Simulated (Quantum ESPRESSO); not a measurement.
```
LiF (Griceite): zone-centre phonons
1.0
    -1.95246    0.00000    1.95246
     0.00000    1.95246    1.95246
    -1.95246    1.95246    0.00000
Li F
1 1
Direct
  0.00000 0.00000 0.00000
  0.50000 0.50000 0.50000
# method: DFT LDA, scalar-relativistic, plane waves, PseudoDojo norm-conserving pseudopotentials
# program: Quantum ESPRESSO 7.5
# settings of one run: cutoff 92 Ry, 12×12×12 k-mesh, fixed occupations, response threshold 1.00e-18, field response on, q point (0, 0, 0)
# notes: These are harmonic frequencies at zero temperature: anharmonic shifts and linewidths and thermal expansion are left out.
# space group after relaxation: Fm-3m
# volume per atom: 7.44 Å³
# gap on the k-mesh: 9.75 eV
# highest optical zone-centre mode (no LO-TO term): 342.9 cm⁻¹
# highest mode moved by the LO-TO term: 671.9 cm⁻¹
# mean high-frequency dielectric constant: 2.11
# largest Born charge in size (third of the trace): 1.04 e
# mean static dielectric constant: 8.12
# imaginary optical modes at the zone centre (no q mesh in this session): none
```

Measured cost of this study's runs, whether or not they are used above (LDA, LiF, 2 atoms), on shared hosts:

| program | run | k-mesh | cutoff | hardware | runs | wall time |
| --- | --- | --- | --- | --- | --- | --- |
| Quantum ESPRESSO's pw.x | SCF | 8×8×8 | 92 Ry | 4 MPI ranks of Intel Xeon Platinum 8375C at 2.90GHz (Ice Lake) | 1 | 2.3 s |
| Quantum ESPRESSO's pw.x | cell relaxation | 10×10×10 | 110 Ry | 4 MPI ranks of Intel Xeon Platinum 8375C at 2.90GHz (Ice Lake) | 1 | 11 s |
| Quantum ESPRESSO's pw.x | SCF | 12×12×12 | 92 Ry | 4 MPI ranks of Intel Xeon Platinum 8375C at 2.90GHz (Ice Lake) | 5 | 2.6 to 3.8 s each |
| Quantum ESPRESSO's ph.x | phonons by linear response | 12×12×12 | 92 Ry | 4 MPI ranks of Intel Xeon Platinum 8375C at 2.90GHz (Ice Lake) | 5 | 21 to 39 s each |
| Quantum ESPRESSO's dynmat.x | zone-centre modes, IR and Raman | 12×12×12 | 92 Ry | 1 thread of Intel Xeon Platinum 8375C at 2.90GHz (Ice Lake) | 2 | 0.57 s each |

Each time is that of one step. Some steps read the files of earlier runs, which need not all be listed here.

[Host names and launcher messages were left out of these logs when they were recorded.]

[Logs are printed without paths, hosts, clocks, repeated set-up lines and the standing remarks that a program may print on its own settings, such as how far it seeks lower states.]

[Hosts, paths, dates, database ids (printed as entryN), source tags and the programs' standing remarks are cut or masked in the printed files.]
